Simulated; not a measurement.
**Sensitivity of the G0W0 gap of ZrTiO4 (P2_12_12)**

A base run on ZrTiO4 (P2_12_12), then changed inputs.

Method: G0W0 on LDA, plane waves, PAW; PAW set soft_1.

Report form: the programs' logs are mostly left out.

In doubt: masses and optical values from hybrid runs of this build are listed as unsure (step 3), which bears on the screening that GW takes from such a start.

### Step 1. Starting point

Symmetry: P2_12_12, No. 18, orthorhombic system. The conventional cell has a = 4.743 Å, b = 5.104 Å, c = 5.651 Å, α = 90.00°, β = 90.00°, γ = 90.00°. Zr has 6 O at 2.03 to 2.21 Å nearest. Nearest to Ti lie 6 O at 1.90 to 2.06 Å. Nearest to O lie 2 Ti at 1.90 to 2.02 Å and 1 Zr at 2.21 Å. O has 2 Zr at 2.03 to 2.06 Å and 1 Ti at 2.06 Å nearest. Farther neighbours and most contacts between anions are not listed.

The cell and positions are those that the Materials Project relaxed with its own functionals (PBE, PBE+U or r2SCAN), kept fixed.

### Step 2. The base run: 2×2×2 mesh, 348 empty bands, screening to 108 eV, PAW set soft_1 files

Now the one-shot GW correction: screening in the RPA, then the self-energy of the levels asked for. This step takes PAW set soft_1 files.

Input file input.yaml:

```yaml
crystal:
  lattice:
    - [4.74274337, 0.0, 0.0]
    - [0.0, 5.10380047, 0.0]
    - [0.0, 0.0, 5.65073233]
  atoms:
    - { symbol: Zr, position: [0.0, 0.5, 0.42203222] }
    - { symbol: Zr, position: [0.5, 0.0, 0.57796778] }
    - { symbol: Ti, position: [0.0, 0.0, 0.07107427] }
    - { symbol: Ti, position: [0.5, 0.5, 0.92892573] }
    - { symbol: O, position: [0.73671485, 0.17688986, 0.87517424] }
    - { symbol: O, position: [0.76328515, 0.67688986, 0.12482576] }
    - { symbol: O, position: [0.23671485, 0.32311014, 0.12482576] }
    - { symbol: O, position: [0.26328515, 0.82311014, 0.87517424] }
    - { symbol: O, position: [0.28320287, 0.33981253, 0.64871139] }
    - { symbol: O, position: [0.21679713, 0.83981253, 0.35128861] }
    - { symbol: O, position: [0.78320287, 0.16018747, 0.35128861] }
    - { symbol: O, position: [0.71679713, 0.66018747, 0.64871139] }
kpoints:
  mp_grid: { grid: [2, 2, 2] }
hamiltonian:
  xc: lda
  pseudopotentials: { kind: paw, paw: { folder: soft_1 }, xc_functional: pbe }
scf:
  occupations: { method: fixed }
gw:
  n_empty_bands: 348
  ecut_chi: 108
  qp_bands: [v4, c4]
  qp_kpoints: band_edges
  screening: { model: contour_deformation }
```

Command:

```console
dft run input.yaml --threads 3 --pin off --max-ram 92160MiB --backend cuda --events-out ev --progress --plain --runs-dir out --devices 1 --max-vram 13GiB
```

The job ended after 15 s (1 × NVIDIA H100 80GB HBM3 (shared by 6 runs) with 3 threads of AMD EPYC 7R13 (Zen 3), shared host; peak memory 1.4 GiB; 13 s of CPU time).

This step gave:

```
bands summed                                 : 396
RPA ε∞ on this mesh (eigenvalues)            : 5.838, 6.484, 6.688
plane waves in the screening matrix          : 353
q-points in the mesh                         : 8
G0W0 gap on the mesh                         : 4.410 eV
k of the valence top                         : 0, 0, 0
k of the conduction bottom                   : 0, 0, 0
starting gap on the mesh                     : 2.662 eV
Z at the valence top                         : 0.7197
Z at the conduction bottom                   : 0.7175
least direct G0W0 gap on the computed points : 4.410 eV
```

The gap on the mesh goes from 2.66 eV to 4.41 eV, a correction of +1.75 eV. Between the two edge states, bare exchange in place of the xc potential would open the gap by 13.75 eV, and correlation takes back 12.00 eV.

### Step 3. Variant: starting point

This step: G0W0 on Hartree-Fock, plane waves, PAW; PAW set soft_1.

input.yaml: that of step 2 with these lines changed.

```diff
@@ -21,4 +21,4 @@
 hamiltonian:
-  xc: lda
-  pseudopotentials: { kind: paw, paw: { folder: soft_1 }, xc_functional: pbe }
+  xc: hf
+  pseudopotentials: { kind: paw, paw: { folder: soft_1 } }
 scf:
@@ -26,4 +26,4 @@
 gw:
-  n_empty_bands: 348
-  ecut_chi: 108
+  n_empty_bands: 310
+  ecut_chi: 100
   qp_bands: [v4, c4]
```

The job ended after 2 min (1 × NVIDIA H100 80GB HBM3 (shared by 6 runs) with 3 threads; peak memory 1.6 GiB).

The G0W0 gap on the mesh is 6.199 eV.

Against the base:

| setting | base | variant |
| --- | --- | --- |
| start | LDA | Hartree-Fock |
| empty bands | 348 | 310 |
| screening cutoff (eV) | 108 | 100 |

| quantity | variant | base |
| --- | --- | --- |
| starting gap on the mesh | 13.588 | 2.662 |
| G0W0 gap on the mesh | 6.199 | 4.410 |
| least direct G0W0 gap on the computed points | 6.199 | 4.410 |
| Z at the valence top | 0.877 | 0.720 |
| Z at the conduction bottom | 0.878 | 0.717 |

### Step 4. Variant: norm-conserving files, smooth pair densities

This step: G0W0 on LDA, plane waves, norm-conserving pseudopotentials.

input.yaml: that of step 3 with these lines changed.

```diff
@@ -21,4 +21,4 @@
 hamiltonian:
-  xc: hf
-  pseudopotentials: { kind: paw, paw: { folder: soft_1 } }
+  xc: lda
+  pseudopotentials: { kind: nc }
 scf:
@@ -26,4 +26,4 @@
 gw:
-  n_empty_bands: 310
-  ecut_chi: 100
+  n_empty_bands: 222
+  ecut_chi: 80
   qp_bands: [v4, c4]
@@ -31 +31,2 @@
   screening: { model: contour_deformation }
+  pair_densities: pseudo
```

The job ended after 22 s (1 × NVIDIA H100 80GB HBM3 (shared by 6 runs) with 3 threads; peak memory 1.6 GiB).

The G0W0 gap on the mesh is 4.444 eV.

Against the base:

| setting | base | variant |
| --- | --- | --- |
| files | PAW set soft_1 | norm-conserving |
| empty bands | 348 | 222 |
| screening cutoff (eV) | 108 | 80 |
| pair densities | - | pseudo |

| quantity | variant | base |
| --- | --- | --- |
| starting gap on the mesh | 2.692 | 2.662 |
| G0W0 gap on the mesh | 4.444 | 4.410 |
| least direct G0W0 gap on the computed points | 4.444 | 4.410 |
| Z at the valence top | 0.724 | 0.720 |
| Z at the conduction bottom | 0.723 | 0.717 |

### Step 5. What came out

```json
{"base": "4.41 eV, 15 s", "starting point": "6.20 eV, 2 min", "norm-conserving files, smooth pair densities": "4.44 eV, 22 s"}
```

In words: Starting point: the gap moves by +1.79 eV and the time by a factor of 7.8. The variant differs from the base in start, empty bands and screening cutoff together, so the change can't be laid to one of them. Norm-conserving files, smooth pair densities: the gap moves by +0.03 eV (the plane-wave cutoff goes from 420 to 1142.88 eV). The variant differs from the base in files, empty bands, screening cutoff and pair densities together, so the change can't be laid to one of them. All runs here use a coarse mesh and modest cutoffs; they test settings and are not final values. The 2×2×2 mesh is coarse for this cell (its supercell is 9 Å along the shortest edge). The RPA ε∞ on it, from the LDA start, is 5.84, 6.48 and 6.69; such meshes misread the long-range screening, most where the gap is narrow. The many-body steps are scalar-relativistic: spin-orbit coupling is not in them.

[Paths, hosts, dates, memory and timing lines, banners, echoed tables and standing remarks are left out of the program output.]

[Logs are printed without paths, hosts, clocks, repeated set-up lines and the standing remarks that a program may print on its own settings, such as how far it seeks lower states.]

[Runs of the session that timed out or met a known fault of the program may be left out.]

[Cells called generated may have been cut or substituted from an entry of the Crystallography Open Database or the Materials Project.]

[Hosts, paths, dates, database ids (printed as entryN), source tags and the programs' standing remarks are cut or masked in the printed files.]
